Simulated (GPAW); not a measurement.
# BN (Qingsongite, F-43m): the B K absorption edge, part 2 of 2

Aim: the dependence of the B K near-edge features of BN (Qingsongite, F-43m) on volume.

GPAW 26.7.0; X-ray absorption from dipole matrix elements to empty bands, plane-wave PAW LDA.

So far. Step 8 (Spectrum with FCH, B atom 2): Against the first run the r.m.s. difference is 10 %. The highest intensity below 16 eV goes from 3.7 eV (3.76) to 3.9 eV (3.81). Step 10 (Spectrum with FCH, B atom 2): The scaled spectrum changes by 9 % r.m.s. The highest intensity below 16 eV goes from 3.7 eV (3.76) to 3.6 eV (3.71).

## 12. Spectrum with FCH, B atom 2

Changed against the first core-hole run: volume scale from 1 to 1.06.

xas.py reads:

```python
import numpy as np
from ase import Atoms
from ase.parallel import parprint, paropen
from gpaw import GPAW, PW, FermiDirac, Mixer, MixerDif, setup_paths
from gpaw.test import gen
setup_paths.insert(0, '.')
gen('B', name='fch1s', xcname='LDA', corehole=(1, 0, 1), write_xml=True)
from gpaw.mpi import world
world.barrier()

atoms = Atoms('N8B8',
    cell=[[0, 3.68590035, 3.68590035],
     [3.68590035, 0, 3.68590035],
     [3.68590035, 3.68590035, 0]],
    scaled_positions=[[0.375, 0.375, 0.375],
     [0.375, 0.375, 0.875],
     [0.375, 0.875, 0.375],
     [0.875, 0.375, 0.375],
     [0.375, 0.875, 0.875],
     [0.875, 0.375, 0.875],
     [0.875, 0.875, 0.375],
     [0.875, 0.875, 0.875],
     [0, 0, 0],
     [0, 0, 0.5],
     [0, 0.5, 0],
     [0.5, 0, 0],
     [0, 0.5, 0.5],
     [0.5, 0, 0.5],
     [0.5, 0.5, 0],
     [0.5, 0.5, 0.5]],
    pbc=True)
atoms.calc = calc = GPAW(legacy_gpaw=True, mode=PW(500, force_complex_dtype=True), xc='LDA', setups={8: 'fch1s'},
    kpts={'size': (4, 4, 4), 'gamma': True}, occupations=FermiDirac(0.02),
    charge=0, mixer=Mixer(0.1, 5, 50), maxiter=150,
    convergence={'density': 0.0001, 'eigenstates': 1e-6}, txt='scf.txt')
energy = atoms.get_potential_energy() + calc.get_reference_energy()
ef = calc.get_fermi_level()
out = dict(energy=energy, fermi=ef, forces=atoms.get_forces().tolist())
parprint(f'all-electron energy {energy:.4f} eV, Fermi level {ef:.4f} eV')
ev = np.array([[calc.get_eigenvalues(k, s) for k in range(len(calc.get_ibz_k_points()))] for s in range(calc.get_number_of_spins())])
out['homo'], out['lumo'], out['counts'] = ev[ev < ef].max(), ev[ev > ef].min(), sorted(set((ev < ef).sum((0, 2)).tolist()))
out['filled'] = (ev[:, 0] < ef).sum(1).tolist()

from ase.units import Ha
from gpaw.xas import dipole_matrix_elements
nb = int(calc.get_number_of_electrons() / 2) + 63
top, nb = nb, nb + 8 + nb // 12
nscf = calc.fixed_density(kpts={'size': (6, 6, 6), 'gamma': True}, nbands=nb,
    convergence={'bands': top, 'eigenstates': 5e-3}, maxiter=60, txt='nscf.txt')
cell = atoms.cell.array
ops = [cell.T @ U.T @ np.linalg.inv(cell.T) for U in nscf.wfs.kd.symmetry.op_scc]
filled = [32]  # bands filled in the ground state, by spin
E = np.arange(-6, 34, 0.1)
fwhm = np.interp(E, [4, 25], [0.9, 3.5])
Y, X, zero, highest = 0, 0, 1e9, 1e9
for spin in range(nscf.get_number_of_spins()):
    wfs = nscf.wfs
    mine = wfs.bd.get_slice()  # this rank's bands
    A = dipole_matrix_elements(wfs.setups[8])
    eps = np.zeros((wfs.kd.nibzkpts, nb))
    d = np.zeros((3, A.shape[1], wfs.kd.nibzkpts, nb), complex)
    for kpt in wfs.kpt_u:
        if kpt.s == spin and 8 in kpt.P_ani:
            eps[kpt.k, mine] = kpt.eps_n * Ha
            d[:, :, kpt.k, mine] = (kpt.weight * wfs.nspins / 2) ** 0.5 * np.inner(A, kpt.P_ani[8])
    world.sum(eps)
    world.sum(d)
    T = np.einsum('amkn,bmkn->abkn', d, d.conj()).real
    T = sum(np.einsum('ai,ijkn,bj->abkn', R, T, R) for R in ops) / len(ops)
    empty = np.ones_like(eps, bool) & (np.arange(nb) >= filled[spin])
    zero, highest = min(zero, eps[empty].min()), min(highest, eps[:, top - 1].min())
    lines = [(eps, T, empty)] if spin == 0 else lines + [(eps, T, empty)]
for eps, T, empty in lines:
    f = np.einsum('aakn->akn', T).reshape(3, -1)
    x = eps.ravel() - zero
    w = np.interp(x, E, fwhm) / 2.35482
    g = np.exp(-0.5 * ((E[:, None] - x) / w) ** 2) / (w * (2 * np.pi) ** 0.5)
    Y = Y + (f * empty.ravel()) @ g.T
    X = X + (f * ~empty.ravel()) @ g.T
out.update(E=E.round(2).tolist(), xas=Y.tolist(), xes=X.tolist(), zero=zero, valid=highest - zero, nk=len(eps), nb=nb)
for i in range(0, len(E), 10):
    parprint(f'{E[i]:7.2f}', *(f'{v:10.3e}' for v in Y[:, i]))
import json
with paropen('out.json', 'w') as f:
    json.dump(out, f)
```

On the command line:

```
$ OMP_NUM_THREADS=1 mpirun -n 4 gpaw python xas.py
```

Elapsed: 34 s, on 4 MPI ranks of Arm Neoverse V1, shared host; peak memory 0.28 GiB; 2.2 min of CPU time.

| E (eV) | first run | this run |
| --- | --- | --- |
| -2.0 | 0.00 | 0.00 |
| -1.0 | 0.00 | 0.00 |
| 0.0 | 0.15 | 0.21 |
| 1.0 | 1.67 | 2.29 |
| 2.0 | 2.35 | 2.08 |
| 3.0 | 2.60 | 3.08 |
| 4.0 | 3.47 | 2.82 |
| 5.0 | 1.49 | 1.32 |
| 6.0 | 1.18 | 0.97 |
| 7.0 | 0.76 | 0.60 |
| 8.0 | 0.61 | 0.59 |
| 9.0 | 0.65 | 0.72 |
| 10.0 | 0.76 | 0.63 |
| 11.0 | 0.55 | 0.38 |
| 12.0 | 0.35 | 0.25 |
| 13.0 | 0.25 | 0.18 |
| 14.0 | 0.24 | 0.26 |
| 15.0 | 0.32 | 0.32 |
| 16.0 | 0.33 | 0.31 |
| 17.0 | 0.32 | 0.40 |
| 18.0 | 0.45 | 0.72 |
| 19.0 | 0.81 | 1.14 |
| 20.0 | 1.20 | 1.17 |
| 21.0 | 1.20 | 0.77 |

Against the first run the r.m.s. difference is 18 %. A shift of -0.2 eV leaves 9 %. The highest intensity below 16 eV goes from 3.7 eV (3.76) to 3.5 eV (3.65).

The photon energy of the zero moves by +0.09 eV.

## 13. The volumes side by side

| volume | nearest distance (Å) | shift of the zero (eV) | maximum 1 (eV above own zero) | maximum 2 (eV above own zero) | maximum 3 (eV above own zero) |
| --- | --- | --- | --- | --- | --- |
| 0.94 | 1.533 | -0.09 | 1.8 | 4.0 | 10.5 |
| 0.97 | 1.550 | -0.04 | 1.7 | 3.9 | 10.2 |
| 1 | 1.565 | +0.00 | 1.6 | 3.7 | 9.9 |
| 1.03 | 1.581 | +0.05 | 1.5 | 3.6 | 9.5 |
| 1.06 | 1.596 | +0.09 | 1.4 | 3.5 | 9.2 |

The curves, each shifted by its zero's change so that they share one photon-energy axis, counted from the zero at V × 1:

| E (eV) | V × 0.94 | V × 0.97 | V × 1 | V × 1.03 | V × 1.06 |
| --- | --- | --- | --- | --- | --- |
| -2.0 | 0.00 | 0.00 | 0.00 | 0.00 | 0.00 |
| -1.0 | 0.00 | 0.00 | 0.00 | 0.00 | 0.00 |
| 0.0 | 0.15 | 0.15 | 0.15 | 0.15 | 0.16 |
| 1.0 | 1.32 | 1.50 | 1.67 | 1.85 | 2.04 |
| 2.0 | 2.49 | 2.43 | 2.35 | 2.27 | 2.20 |
| 3.0 | 2.25 | 2.42 | 2.60 | 2.76 | 2.92 |
| 4.0 | 3.79 | 3.66 | 3.47 | 3.25 | 3.02 |
| 5.0 | 1.71 | 1.59 | 1.49 | 1.42 | 1.35 |
| 6.0 | 1.32 | 1.25 | 1.18 | 1.10 | 1.00 |
| 7.0 | 0.95 | 0.85 | 0.76 | 0.67 | 0.61 |
| 8.0 | 0.69 | 0.65 | 0.61 | 0.59 | 0.59 |
| 9.0 | 0.62 | 0.63 | 0.65 | 0.69 | 0.71 |
| 10.0 | 0.76 | 0.78 | 0.76 | 0.72 | 0.65 |
| 11.0 | 0.73 | 0.64 | 0.55 | 0.47 | 0.39 |
| 12.0 | 0.49 | 0.42 | 0.35 | 0.31 | 0.26 |
| 13.0 | 0.35 | 0.30 | 0.25 | 0.21 | 0.18 |
| 14.0 | 0.29 | 0.25 | 0.24 | 0.24 | 0.26 |
| 15.0 | 0.31 | 0.32 | 0.32 | 0.32 | 0.32 |
| 16.0 | 0.35 | 0.34 | 0.33 | 0.31 | 0.31 |
| 17.0 | 0.32 | 0.31 | 0.32 | 0.34 | 0.39 |
| 18.0 | 0.33 | 0.38 | 0.45 | 0.56 | 0.69 |
| 19.0 | 0.51 | 0.65 | 0.81 | 0.97 | 1.11 |
| 20.0 | 0.88 | 1.07 | 1.20 | 1.24 | 1.19 |
| 21.0 | 1.23 | 1.27 | 1.20 | 1.03 | 0.81 |

## 14. Summary of results

| Property | Result |
| --- | --- |
| absorber and edge | B K, atom 2 of the ground-state input (counted from 1) |
| surroundings | 4 N at 1.57 Å (tetrahedral, site symmetry -43m) |
| highest intensity below 16 eV | 3.7 eV above the zero, height 3.76 |
| photon energy of the zero, with the added terms | 189.6 eV (raw 195.1 eV; LDA puts this hole about 2 eV below PBE, itself good to a few eV) |

**Reading.** From V × 0.94 to V × 1.06 the nearest distance grows by 0.063 Å and the zero moves by +0.18 eV. Above their own zero, the maxima move from 1.8 to 1.4 eV, from 4.0 to 3.5 eV and from 10.5 to 9.2 eV. The one highest in energy moves most, in the direction that the rule ΔE·R² ≈ constant for scattering resonances gives. The B K edge of atom 2, with 4 N at 1.57 Å (tetrahedral, site symmetry -43m), has its highest intensity of the first 16 eV at 3.7 eV above the zero, near 193 eV in photon energy (LDA puts this hole about 2 eV below PBE, itself good to a few eV), 3.8 times the mean level of the first 20 eV (Gaussian full width 0.9 eV up to 4 eV, rising linearly to 3.5 eV at 25 eV). The holes are only 5.1 Å apart, so the shape is probably not converged with cell size; no larger cell was run here. The mesh is coarse (0.25 Å⁻¹ between points), so small maxima may be mesh ripples. Lifetime broadening is put in by hand, and intensities beyond about 20 eV depend on it and on the partial waves. The structure is a published determination, not relaxed.

[Logs are printed without paths, hosts, clocks, repeated set-up lines and the standing remarks that a program may print on its own settings, such as how far it seeks lower states.]

[Hosts, paths, dates, database ids (printed as entryN), source tags and the programs' standing remarks are cut or masked in the printed files.]

[Lists of maxima count a maximum above −3 eV only where it reaches 4 % of the highest in the window and stands out from its surroundings by 2 % of it (1.5 % where it reaches 55 %); shoulders and weaker maxima are passed over, and of the rest the first, up to two pre-edge ones and the few strongest are named.]
